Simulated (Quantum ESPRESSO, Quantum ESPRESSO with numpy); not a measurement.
Below: the electron mobility against temperature of CeO2, space group Fm-3m.

Method: DFT PBE, scalar-relativistic, plane waves, SSSP efficiency pseudopotentials (Quantum ESPRESSO with numpy post-processing). Settings: ε∞ 7.974, ε static 31.1, LO energy 62.94 meV, effective (Hellwarth-Biaggio B), longitudinal modulus 276 GPa, potential reference electrostatic potential at the nuclei, electron DOS mass 5.79 m_e, one valley and band, electron conductivity mass 3.49 m_e, electron valleys or bands 4, hole DOS mass 1.48 m_e, one valley and band, hole conductivity mass 1.43 m_e, hole valleys or bands 12. The continuum model cannot tell whether a carrier traps itself on a few atoms, as holes do in many halides and oxides. Semilocal functionals usually give gaps that are too small, and light masses that are too light along with them. Spin–orbit coupling is left out, which can shift and split bands of the heavier elements.

Polar modes alone. Table of electron mobility, Hellwarth polaron by temperature:

```tsv
temperature (K)	electron mobility, Hellwarth polaron (cm²/Vs)
100	103
150	12.7
200	4.71
300	1.84
400	1.19
500	0.935
700	0.721
```

What does this show?

More phonons scatter more, so the phonon-limited mobility falls as the temperature rises. The electron mobility, Hellwarth polaron is 1.84 cm²/Vs at 300 K.

Wall times in the study that this comes from, which may hold more runs than are used here (PBE, CeO2, 3 atoms, cutoff 60 Ry), on shared hosts:

| program | run | k-mesh | dense mesh | hardware | runs | wall time |
| --- | --- | --- | --- | --- | --- | --- |
| Quantum ESPRESSO's pw.x | SCF | 6×6×6 | – | 4 MPI ranks of Arm Neoverse V1 | 5 | 40 to 65 s each |
| Quantum ESPRESSO's pw.x | cell relaxation | 8×8×8 | – | 4 MPI ranks of Arm Neoverse V1 | 1 | 5.4 min |
| Quantum ESPRESSO's pw.x | SCF | 8×8×8 | – | 4 MPI ranks of Arm Neoverse V1 | 1 | 83 s |
| Quantum ESPRESSO's pw.x | states at fixed density | 18×18×18 | 18×18×18 | 4 MPI ranks of Arm Neoverse V1 | 1 | 34 s |
| Quantum ESPRESSO's pw.x | bands at fixed density | – | – | 4 MPI ranks of Arm Neoverse V1 | 10 | 4.6 to 28 s each |
| Quantum ESPRESSO's pw.x | relaxation of atoms | 6×6×6 | – | 4 MPI ranks of Arm Neoverse V1 | 2 | 1.7 to 1.8 min each |
| Quantum ESPRESSO's ph.x | phonons by linear response | 8×8×8 | – | 4 MPI ranks of Arm Neoverse V1 | 1 | 5.5 min |
| Quantum ESPRESSO's dynmat.x | zone-centre modes, IR and Raman | 8×8×8 | – | 1 thread of Arm Neoverse V1 | 2 | 0.45 s each |

Each time is that of one step. Some steps read the files of earlier runs, which need not all be listed here.

[Launcher and loader lines and one remark on files are left out of these logs.]

[Logs are printed without paths, hosts, clocks, repeated set-up lines and the standing remarks that a program may print on its own settings, such as how far it seeks lower states.]

[Hosts, paths, dates, database ids (printed as entryN), source tags and the programs' standing remarks are cut or masked in the printed files.]

[This study's Quantum ESPRESSO runs used version 7.5.]
